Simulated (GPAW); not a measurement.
# A GW chain in GPAW: AlAs (F-43m)

Aim: the G0W0 gap of AlAs (F-43m) on PBE, step by step.

Method: PBE and many-body steps on it, plane waves, in GPAW 26.7.0.

**Experimental background.**

- Gap 3.018 eV: lowest direct gap at Gamma; earlier measurement quoted from literature, technique not stated; 300 K; bulk crystal (pure AlAs, literature value used as model input) (quoted in “Simultaneous Measurement of Mid-Infrared Refractive Indices in Thin-Film Heterostructures: Methodology and Results for GaAs/AlGaAs”, 2023, arxiv:2301.08293).

## 1. The structure

Symmetry: F-43m, No. 216, cubic system. The conventional cell has a = 5.661 Å, b = 5.661 Å, c = 5.661 Å, α = 90.00°, β = 90.00°, γ = 90.00°. Nearest to Al lie 4 As at 2.45 Å. Nearest to As lie 4 Al at 2.45 Å. Farther neighbours are not listed.

Structure file:

```cif
data_structure
_symmetry_space_group_name_H-M 'F-43m'
_symmetry_Int_Tables_number 216
_cell_length_a 5.6608
_cell_length_b 5.6608
_cell_length_c 5.6608
_cell_angle_alpha 90.000
_cell_angle_beta 90.000
_cell_angle_gamma 90.000
_cell_volume 181.40
loop_
_atom_site_label
_atom_site_type_symbol
_atom_site_symmetry_multiplicity
_atom_site_Wyckoff_symbol
_atom_site_fract_x
_atom_site_fract_y
_atom_site_fract_z
_atom_site_occupancy
Al1 Al 4 a 0.00000 0.00000 0.00000 1
As1 As 4 d 0.25000 0.25000 0.75000 1
```

The cell and positions come from the Crystallography Open Database and are kept as given unless a step says otherwise.

## 2. Ground state

This step: GPAW 26.7.0; DFT, PBE, plane waves, PAW.

The ground-state density comes first.

run.py

```python
import json
import numpy as np
from gpaw.mpi import world
from ase import Atoms
from gpaw import GPAW, PW, FermiDirac

atoms = Atoms(['Al', 'As'],
    cell=[[0.0000000000, 2.8304000000, 2.8304000000],
      [2.8304000000, 0.0000000000, 2.8304000000],
      [2.8304000000, 2.8304000000, 0.0000000000]],
    scaled_positions=[[0.0000000000, 0.0000000000, 0.0000000000],
      [0.2500000000, 0.2500000000, 0.2500000000]],
    pbc=(True, True, True))
calc = GPAW(mode=PW(450),
    xc='PBE',
    kpts={'size': (8, 8, 8), 'gamma': True},
    occupations=FermiDirac(0.001),
    nbands=-7,
    convergence={'density': 1e-6, 'bands': -3},
    maxiter=100,
    txt='gs.txt')
atoms.calc = calc
res = {'energy': atoms.get_potential_energy()}
kpts = calc.get_ibz_k_points()
res['kpts'] = kpts
res['eigenvalues'] = [calc.get_eigenvalues(kpt=k) for k in range(len(kpts))]
res['n_electrons'] = calc.get_number_of_electrons()
calc.write('gs.gpw')

if world.rank == 0:
    with open('result.json', 'w') as f:
        json.dump(res, f, default=lambda x: x.tolist())
```

Command:

```
$ mpirun -n 4 gpaw python run.py
```

Numbers of over 12 decimals in the logs are rounded to 6 here.

Log:

```text
__  _  _
 | _ |_)|_||  |
 |__||  | ||/\| - 26.7.0

Input parameters:
  mode=PW(ecut=450.000000),
  convergence={'density': 1e-06, 'bands': -3},
  kpts=MonkhorstPack(size=(8, 8, 8), gamma=True),
  maxiter=100,
  nbands=-7,
  occupations=Occupations(name='fermi-dirac', width=0.001, fixmagmom=False),
  xc=XC(name='PBE')
  [... matrices ...]
Diagonalizing LCAO Hamiltonian
Converting LCAO to pw mode

           As

       Al

Atoms  # Å, Bohr magnetons
|   | symbol |        x |        y |        z |    initial magnetic moments |
| 0 |     Al | 0.000000 | 0.000000 | 0.000000 | ( 0.0000,  0.0000,  0.0000) |
| 1 |     As | 1.415200 | 1.415200 | 1.415200 | ( 0.0000,  0.0000,  0.0000) |

Unit cell  # Å
| periodic |        x |        y |        z |  lengths |    angles |
|      yes | 0.000000 | 2.830400 | 2.830400 | 4.002790 | 60.000000 |
|      yes | 2.830400 | 0.000000 | 2.830400 | 4.002790 | 60.000000 |
|      yes | 2.830400 | 2.830400 | 0.000000 | 4.002790 | 60.000000 |

Number of symmetries: 24
Symmetry operations  # r_c * U_cc + t_c -> r_c
|    | kind |            matrix            |
|  0 |  E   |  1, 0, 0,  0, 1, 0,  0, 0, 1 |
|  1 |  σ   |  1, 0, 0,  0, 0, 1,  0, 1, 0 |
|  2 |  σ   |  1, 0,-1,  0, 1,-1,  0, 0,-1 |
|  3 |  C3  |  1, 0,-1,  0, 0,-1,  0, 1,-1 |
|  4 |  C3  |  1,-1, 0,  0,-1, 1,  0,-1, 0 |
|  5 |  σ   |  1,-1, 0,  0,-1, 0,  0,-1, 1 |
|  6 |  σ   |  0, 1, 0,  1, 0, 0,  0, 0, 1 |
|  7 |  C3  |  0, 1, 0,  0, 0, 1,  1, 0, 0 |
|  8 |  C2  |  0, 1,-1,  1, 0,-1,  0, 0,-1 |
|  9 |  S4  |  0, 1,-1,  0, 0,-1,  1, 0,-1 |
| 10 |  C3  |  0, 0, 1,  1, 0, 0,  0, 1, 0 |
| 11 |  σ   |  0, 0, 1,  0, 1, 0,  1, 0, 0 |
| 12 |  S4  |  0, 0,-1,  1, 0,-1,  0, 1,-1 |
| 13 |  C3  |  0, 0,-1,  0, 1,-1,  1, 0,-1 |
| 14 |  S4  |  0,-1, 1,  1,-1, 0,  0,-1, 0 |
| 15 |  C2  |  0,-1, 1,  0,-1, 0,  1,-1, 0 |
| 16 |  C3  |  0,-1, 0,  1,-1, 0,  0,-1, 1 |
| 17 |  S4  |  0,-1, 0,  0,-1, 1,  1,-1, 0 |
| 18 |  S4  | -1, 1, 0, -1, 0, 1, -1, 0, 0 |
| 19 |  C3  | -1, 1, 0, -1, 0, 0, -1, 0, 1 |
| 20 |  C3  | -1, 0, 1, -1, 1, 0, -1, 0, 0 |
| 21 |  S4  | -1, 0, 1, -1, 0, 0, -1, 1, 0 |
| 22 |  σ   | -1, 0, 0, -1, 1, 0, -1, 0, 1 |
| 23 |  C2  | -1, 0, 0, -1, 0, 1, -1, 1, 0 |

BZ-sampling:
  Number of BZ points: 512
  Number of IBZ points: 29

  Monkhorst-Pack size: [8, 8, 8]
  Monkhorst-Pack shift: [0.0625, 0.0625, 0.0625]

K-points  # in reciprocal-cell coordinates
|     |                                coordinates |     weight |
|   0 | (  0.00000000,   0.00000000,   0.00000000) | 0.00195312 |
|   1 | (  0.12500000,   0.12500000,   0.00000000) | 0.01171875 |
|   2 | (  0.12500000,   0.12500000,   0.12500000) | 0.01562500 |
|   3 | (  0.25000000,   0.12500000,   0.12500000) | 0.02343750 |
|   4 | (  0.25000000,   0.25000000,   0.00000000) | 0.01171875 |
|   5 | (  0.25000000,   0.25000000,   0.12500000) | 0.04687500 |
|   6 | (  0.25000000,   0.25000000,   0.25000000) | 0.01562500 |
|   7 | (  0.37500000,   0.25000000,  -0.37500000) | 0.04687500 |
|   8 | (  0.37500000,   0.25000000,   0.12500000) | 0.04687500 |
|   9 | (  0.37500000,   0.25000000,   0.25000000) | 0.04687500 |
| ... |                                            |            |
|  28 | (  0.50000000,   0.50000000,   0.50000000) | 0.00781250 |

Plane wave coefficients: 995
Cutoff: 450.000000 eV

Spin-components: 1 (collinear spins)
Bands:           11
Projectors:      10
Spin-degeneracy: 2
Datatype:        complex128

  Storage: CPU
  Wave functions: 4_802_864 bytes (1_200_716 per core)
  Projectors: 9_169_104 bytes (2_292_276 per core)
  [... matrices ...]
Parallelization:
  kpt:    4
  domain: 1
  band:   1

Density:
  Valence electrons: 8.0
  Components: 1
  Grid points: [20 20 20]
  Charge: 0.0  # |e|

Potential:
  Grid points: [20 20 20]

species:
  Al:
    name:    Aluminium
    Z:       13.0
    valence: 3
    core:    10
    charge:  0.0  # [|e|]
    compensation charges:
      type: gauss
      rc: 0.34  # [Å]
      lmax: 2
    cutoffs:
      filter: 1.91  # [Å]
      core: 2.36  # [Å]
    projectors
    | kind |    occ | energy [eV] | rcut [Å] |
    |   3s |  2.000 |      -7.753 |    1.085 |
    |   3p |  1.000 |      -2.712 |    1.085 |
    |    s |        |      19.459 |    1.085 |
    |    p |        |      24.499 |    1.085 |
    |    d |        |       0.000 |    1.085 |

    Using partial waves for Al as LCAO basis

  As:
    name:    Arsenic
    Z:       33.0
    valence: 5
    core:    28
    charge:  0.0  # [|e|]
    compensation charges:
      type: gauss
      rc: 0.33  # [Å]
      lmax: 2
    cutoffs:
      filter: 1.87  # [Å]
      core: 2.96  # [Å]
    projectors
    | kind |    occ | energy [eV] | rcut [Å] |
    |   4s |  2.000 |     -14.487 |    1.058 |
    |   4p |  3.000 |      -5.196 |    1.058 |
    |    s |        |      12.725 |    1.058 |
    |    p |        |      22.016 |    1.058 |
    |    d |        |       0.000 |    1.058 |

    Using partial waves for As as LCAO basis

Reference energy: -68106.396865  # eV

eigensolver:
  PPCG
  Converge bands: -3
  niter=2

density mixing:
  MSR1-Mixer
  Pratt-step length: 0.05
  Maximum mixing coefficient: 0.75
  Old densities: 10
  SVD Regularization: 0.005
  Good broyden scale: 1.0
  Trust region scale: 1.0
  Backstep threshold: 4.0
  History deletion threshold: 6.0
  Fourier metric: weight=20.0, sigma=0.015

occupation numbers:
  Fermi-Dirac:
    width: 0.0010  # eV

poisson solver:
  ecut: 3600.000000  # eV

xc functional:
  name: PBE with 2 nearest neighbor stencil

Initialization done in: 1.470 s

convergence criteria:
- Maximum integral of absolute [dens]ity change: 1e-06 electrons / valence electron
- Maximum [total energy] change in last 3 cyles: 0.0005 eV / valence electron
- Maximum integral of absolute [eigenst]ate change: 4e-08 eV^2 / valence electron
maximum number of iterations: 100

SCF iterations
|iter     |     time |      energy | eigst |  dens |
|iter:   1|  |   -9.476527 | +0.88 |       |
|iter:   2|  |   -9.452388 | -0.47 | -0.83 |
|iter:   3|  |   -9.349429 | -1.69 | -0.86 |
|iter:   4|  |   -9.350503 | -3.14 | -1.47 |
|iter:   5|  |   -9.350662c| -4.30 | -2.02 |
|iter:   6|  |   -9.350673c| -5.61 | -2.83 |
|iter:   7|  |   -9.350674c| -7.07 | -3.76 |
|iter:   8|  |   -9.350674c| -7.86c| -4.18 |
|iter:   9|  |   -9.350674c| -8.34c| -5.27 |
|iter:  10|  |   -9.350674c| -8.83c| -5.71 |
|iter:  11|  |   -9.350674c| -9.64c| -6.81c|

Converged in 11 steps
SCF loop duration: 1.184 s (0.108 s/step)
Energy contributions relative to reference atoms: (reference = -68106.396865)
  [... matrices ...]
Energy contributions:
  Kinetic:          19.518232
  Coulomb:         -17.299694
  Zero:             -0.014706
  External:          0.000000
  Xc:              -11.554506
  Entropy:          -0.000000
  Spinorbit:         0.000000
  ----------------------------
  Free energy:      -9.350674
  Extrapolated:     -9.350674

dipole moment: (-13.030303, -13.030303, -13.030303)  # |e|*Ang

Fermi level: 5.092
Eigenvalues  # (at kpt = [0.000, 0.000, 0.000])
| band index |      eig [eV] | occ [0-2] |
|          0 |        -7.551 |     2.000 |
|          1 |         4.309 |     2.000 |
|          2 |         4.309 |     2.000 |
|          3 |         4.309 |     2.000 |
|          4 |         6.373 |     0.000 |
|          5 |         8.603 |     0.000 |
|          6 |         8.603 |     0.000 |
|          7 |         8.603 |     0.000 |
|          8 |        13.222 |     0.000 |
|          9 |        13.346 |     0.000 |
|         10 |        13.346 |     0.000 |

Gap: 1.432 eV
Transition (v -> c):
  (s=0, k=0, n=3, [0.00, 0.00, 0.00]) -> (s=0, k=24, n=4, [0.50, 0.50, 0.00])
Direct/indirect transitions are different
Direct gap: 2.064 eV
Transition at: (s=0, k=0, n=3, [0.00, 0.00, 0.00])
# Writing to gs.gpw (mode='')
  [... matrices ...]
```

Wall time 4.4 s (4 MPI ranks of Intel Xeon Platinum 8488C (Sapphire Rapids), shared host); peak memory 0.62 GiB.

This step gave:

```
total energy               : -9.351 eV
gap                        : 1.432 eV
k of the valence top       : 0, 0, 0
k of the conduction bottom : 0.5, 0.5, 0
least direct gap           : 2.064 eV
```

The gap is indirect, with the least direct gap 0.63 eV higher.

## 3. Empty states on the mesh, 6×6×6 mesh, 248 bands

The sums over transitions need many empty states on a uniform mesh; this step solves for them.

run.py

```python
import json
import numpy as np
from gpaw.mpi import world
from gpaw import GPAW

calc = GPAW('gs.gpw').fixed_density(kpts={'size': (6, 6, 6), 'gamma': True},
    parallel={'domain': 1, 'band': 1},
    txt='nscf.txt')
calc.diagonalize_full_hamiltonian(nbands=248)
calc.write('full.gpw', mode='all')
res = {}
kpts = calc.get_ibz_k_points()
res['kpts'] = kpts
res['eigenvalues'] = [calc.get_eigenvalues(kpt=k) for k in range(len(kpts))]
res['n_electrons'] = calc.get_number_of_electrons()

if world.rank == 0:
    with open('result.json', 'w') as f:
        json.dump(res, f, default=lambda x: x.tolist())
```

Command:

```
$ mpirun -n 4 gpaw python run.py
```

Log:

```text
Diagonalizing LCAO Hamiltonian
Converting LCAO to pw mode
convergence criteria:
- Maximum integral of absolute [eigenst]ate change: 4e-08 eV^2 / valence electron
maximum number of iterations: 100

SCF iterations
|iter     |     time |      energy | eigst |  dens |
|iter:   1|  |             | +0.90 |       |
|iter:   2|  |             | -0.44 |       |
|iter:   3|  |             | -2.36 |       |
|iter:   4|  |             | -3.86 |       |
|iter:   5|  |             | -4.91 |       |
|iter:   6|  |             | -5.94 |       |
|iter:   7|  |             | -6.54 |       |
|iter:   8|  |             | -7.45c|       |
SCF steps: 8
  __  _  _
 | _ |_)|_||  |
 |__||  | ||/\| - 26.7.0

Input parameters:
  mode=PW(ecut=450.000000),
  convergence={'density': 1e-06, 'bands': -3},
  gpts=array([20, 20, 20]),
  kpts=MonkhorstPack(size=(6, 6, 6), gamma=True),
  maxiter=100,
  nbands=11,
  occupations=Occupations(name='fermi-dirac', width=0.001, fixmagmom=False),
  parallel={'domain': 1, 'band': 1},
  xc=XC(name='PBE')
Matrix size: 975x975
# Writing to full.gpw (mode='all')
  [... matrices ...]

timing:  # [seconds]
  Total: 3.093  # ━━━━━━━━━━━━━━━━━━━━━━━━━━━━━━━━━━━━━━━━━━━━━━━━━━━━━━━━━━━
```

Run time: 6.7 s. Hardware: 4 MPI ranks; peak memory 1.1 GiB.

This step gave:

```yaml
gap: 1.432 eV
k_of_the_valence_top: 0, 0, 0
k_of_the_conduction_bottom: 0.5, 0.5, 0
least_direct_gap: 2.064 eV
k_points_computed: 16
lowest_point_of_the_top_converged_band_above_the_valence_top: 160.9819 eV
```

On this mesh the gap is 1.432 eV.

## 4. Screening and self-energy, 6×6×6 mesh, 238 bands, screening to 175 eV

G0W0 replaces the xc potential by the self-energy, built once from these orbitals. Only a window of levels is corrected, while the sums run over the empty bands that the input names.

This step: G0W0 on PBE, plane waves, PAW.

run.py

```python
import json
import numpy as np
from gpaw.mpi import world
from gpaw.response.g0w0 import G0W0

gw = G0W0('full.gpw',
    filename='gw',
    kpts=[0, 12],
    bands=(2, 6),
    ecut=175,
    nbands=238,
    integrate_gamma='WS',
    ppa=True)
gw.calculate()
res = {mode: {k: v for k, v in r.items() if k != 'sigma_eskwn'}
       for mode, r in gw.all_results.items()}

if world.rank == 0:
    with open('result.json', 'w') as f:
        json.dump(res, f, default=lambda x: x.tolist())
```

Command:

```
$ mpirun -n 4 gpaw python run.py
```

Log:

```text
Using integrator: PointIntegrator
FrequencyGridDescriptor(from 0.000+0.000j to 0.000+27.211j eV, 2 points)
Nonperiodic BCs:  [False False False]
Using integrator: PointIntegrator
FrequencyGridDescriptor(from 0.000+0.000j to 0.000+27.211j eV, 2 points)
Nonperiodic BCs:  [False False False]
  ___  _ _ _
 |   || | | |
 | | || | | |
 |__ ||_____|
 |___|

BZ k-points: Symmetries present (total): 24

  [... matrices ...]
216 k-points: 6 x 6 x 6 Monkhorst-Pack grid + [1/12,1/12,1/12]
16 k-points in the irreducible part of the Brillouin zone
       k-points in crystal coordinates                weights
   0:     0.00000000    0.00000000    0.00000000          1/216
   1:     0.16666667    0.16666667    0.00000000          6/216
   2:     0.16666667    0.16666667    0.16666667          8/216
   3:     0.33333333    0.16666667    0.16666667         12/216
   4:     0.33333333    0.33333333   -0.33333333         12/216
   5:     0.33333333    0.33333333    0.00000000          6/216
   6:     0.33333333    0.33333333    0.16666667         24/216
   7:     0.33333333    0.33333333    0.33333333          8/216
   8:     0.50000000    0.33333333   -0.33333333         24/216
   9:     0.50000000    0.33333333   -0.16666667         12/216
          ...
  15:     0.50000000    0.50000000    0.50000000          4/216

Distributing spins, k-points and bands (1 x 2 x 4) over 4 processes
Number of blocks: 1

Quasi particle states:
k-points (IBZ indices): [0, 12]
Band range: (2, 6)
  [... matrices ...]
Computational parameters:
Plane wave cut-off: 175 eV
Number of bands: 238
Coulomb cutoff: None
Broadening: 0.1 eV

fxc modes: GW
Kernel: RPA
Using Godby-Needs plasmon-pole approximation:
  Fitting energy: i*E0, E0 = 1.000 Hartree
Summing all q:

Calculating screened Coulomb potential
No Coulomb truncation
FrequencyGridDescriptor(from 0.000+0.000j to 0.000+27.211j eV, 2 points)
Removing empty qpoint cache files...

Calculating chi0 body with:
    Ground state adapter containing:
    Number of spins: 1
    Number of kpoints: 216
    Number of irreducible kpoints: 16
    Number of completely occupied states: 4
    Number of partially occupied states: 4
    Occupied states memory: 0.48828125 M / cpu

    Linear response parametrization:
    q_c: [1.3877787807814457e-17, 1.3877787807814457e-17, 1.3877787807814457e-17]
    Number of frequency points: 2
    Planewave cutoff: 175.0
    Number of bands: 238
    Number of planewaves: 259
    Broadening (eta): 1e-06
    comm.size: 4
    kncomm.size: 4
    blockcomm.size: 1

    Memory estimate of potentially large arrays:
        chi0_wGG: 2.047150 M / cpu
Integrating chi0 body.

Symmetries of q_c:
    Direct symmetries (Uq -> q): 24
    Indirect symmetries (TUq -> q): 24
In total 48 allowed symmetries.

  [... matrices ...]
16 groups of equivalent kpoints. 92.592593% reduction.

Integral kind: response function
Integrating chi0 head and wings.

Symmetries of q_c:
    Direct symmetries (Uq -> q): 24
    Indirect symmetries (TUq -> q): 24
In total 48 allowed symmetries.

  [... matrices ...]
16 groups of equivalent kpoints. 92.592593% reduction.

Integral kind: response function wings

Calculating chi0 body with:
    Ground state adapter containing:
    Number of spins: 1
    Number of kpoints: 216
    Number of irreducible kpoints: 16
    Number of completely occupied states: 4
    Number of partially occupied states: 4
[... the further q-points ...]

Results:
f:      Occupation numbers
eps:     KS-eigenvalues [eV]
vxc:     KS vxc [eV]
exx:     Exact exchange [eV]
sigma:   Self-energies [eV]
dsigma:  Self-energy derivatives
Z:       Renormalization factors
qp:      QP-energies [eV]

k-point 0 (0): (0.000, 0.000, 0.000)                GW
band       f     eps     vxc     exx   sigma  dsigma       Z      qp
                                                                   GW
   2   1.000   4.309 -13.914 -15.673   0.935  -0.278   0.783   3.665
   3   1.000   4.309 -13.914 -15.673   0.935  -0.278   0.783   3.665
   4   0.000   6.373 -13.840  -9.698  -3.648  -0.259   0.794   6.765
   5   0.000   8.603 -11.190  -6.676  -4.295  -0.276   0.784   8.774

k-point 1 (12): (0.500, 0.500, 0.000)                GW
band       f     eps     vxc     exx   sigma  dsigma       Z      qp
                                                                   GW
   2   1.000   2.136 -12.594 -15.296   1.670  -0.299   0.770   1.341
   3   1.000   2.136 -12.594 -15.296   1.670  -0.299   0.770   1.341
   4   0.000   5.742  -9.089  -5.495  -3.645  -0.250   0.800   5.701
   5   0.000   6.600 -10.238  -6.462  -3.712  -0.255   0.797   6.652
```

The job ended after 3.8 min (4 MPI ranks; peak memory 1.2 GiB).

Numbers from this step:

| Item | Value |
| --- | --- |
| G0W0 gap on the points computed | 2.037 eV |
| least direct G0W0 gap on the computed points | 3.100 eV |
| Z at the valence top | 0.7827 |
| Z at the conduction bottom | 0.8002 |
| starting gap on the mesh | 1.432 eV |
| k of the valence top | 0, 0, 0 |
| k of the conduction bottom | 0.5, 0.5, 0 |

The gap on the mesh goes from 1.43 eV to 2.04 eV, a correction of +0.60 eV.

Limits: finite bands, cutoff and mesh; no spin-orbit coupling. v1 is the top filled band, c1 the lowest empty one. The levels before and after the correction (eV, zero at the valence-band top of each column):

```
           conduction bottom  valence top
Kohn-Sham               1.43         0.00
     G0W0               2.04         0.00
```

```
                       level  energy (eV)
Kohn-Sham            Γ v2-v1        0.000
Kohn-Sham               Γ c1        2.064
Kohn-Sham               Γ c2        4.293
Kohn-Sham  (0.5 0.5 0) v2-v1       -2.174
Kohn-Sham     (0.5 0.5 0) c1        1.432
Kohn-Sham     (0.5 0.5 0) c2        2.291
     G0W0            Γ v2-v1        0.000
     G0W0               Γ c1        3.100
     G0W0               Γ c2        5.109
     G0W0  (0.5 0.5 0) v2-v1       -2.324
     G0W0     (0.5 0.5 0) c1        2.037
     G0W0     (0.5 0.5 0) c2        2.987
```

## 5. Where the time went

Times are wall times on 4 MPI ranks of Intel Xeon Platinum 8488C (Sapphire Rapids), shared host, good to a factor of about two.

```
                     step     time  share  memory (GiB)
             ground state    4.4 s    2 %          0.62
 empty states on the mesh    6.7 s    3 %           1.1
screening and self-energy  3.8 min   95 %           1.2
```

## 6. Outcome

```json
{
  "PBE gap": "1.43 eV, indirect",
  "G0W0 gap on the mesh": "2.04 eV",
  "GW settings": "6×6×6 mesh, 238 bands, screening to 175 eV, Godby-Needs plasmon pole",
  "known limits": "not at the basis limit; no spin-orbit coupling"
}
```

In words: G0W0 moves the gap on the mesh from 1.43 eV to 2.04 eV (+0.60 eV), with Z of 0.78 and 0.80 at the edges. Only 2 of the mesh's irreducible points were corrected, so a valley elsewhere could overtake. The dearest step here is «screening and self-energy». Against experiment, by G0W0@PBE: the direct gap of 3.10 eV lies +0.08 eV from the measured 3.018 eV (direct, 300 K, quoted 2023). An exciton line or allowed optical edge lies below the quasiparticle gap by the binding energy; a forbidden edge can push the onset above it. The calculation has static nuclei and no excitons; a measured gap holds zero-point and thermal motion, which mostly lowers it. Bands and cutoff are finite, so the gap is not at the basis limit. The miss can reach some tenths of an eV and take either sign; the mesh is an error of its own. These stock PAW sets were not made for GW; the filled d or f shell of As lies in the frozen core, which bears on start and correction. In the G0W0 run levels were corrected at 2 k points alone, so a gap called «on the mesh» is the least over those, and an edge elsewhere would be missed. The many-body steps are scalar-relativistic: spin-orbit coupling is not in them.

[Paths, hosts, dates, memory and timing lines, banners, echoed tables and standing remarks are left out of the program output.]

[Logs are printed without paths, hosts, clocks, repeated set-up lines and the standing remarks that a program may print on its own settings, such as how far it seeks lower states.]

[Runs of the session that timed out or met a known fault of the program may be left out.]

[Hosts, paths, dates, database ids (printed as entryN), source tags and the programs' standing remarks are cut or masked in the printed files.]
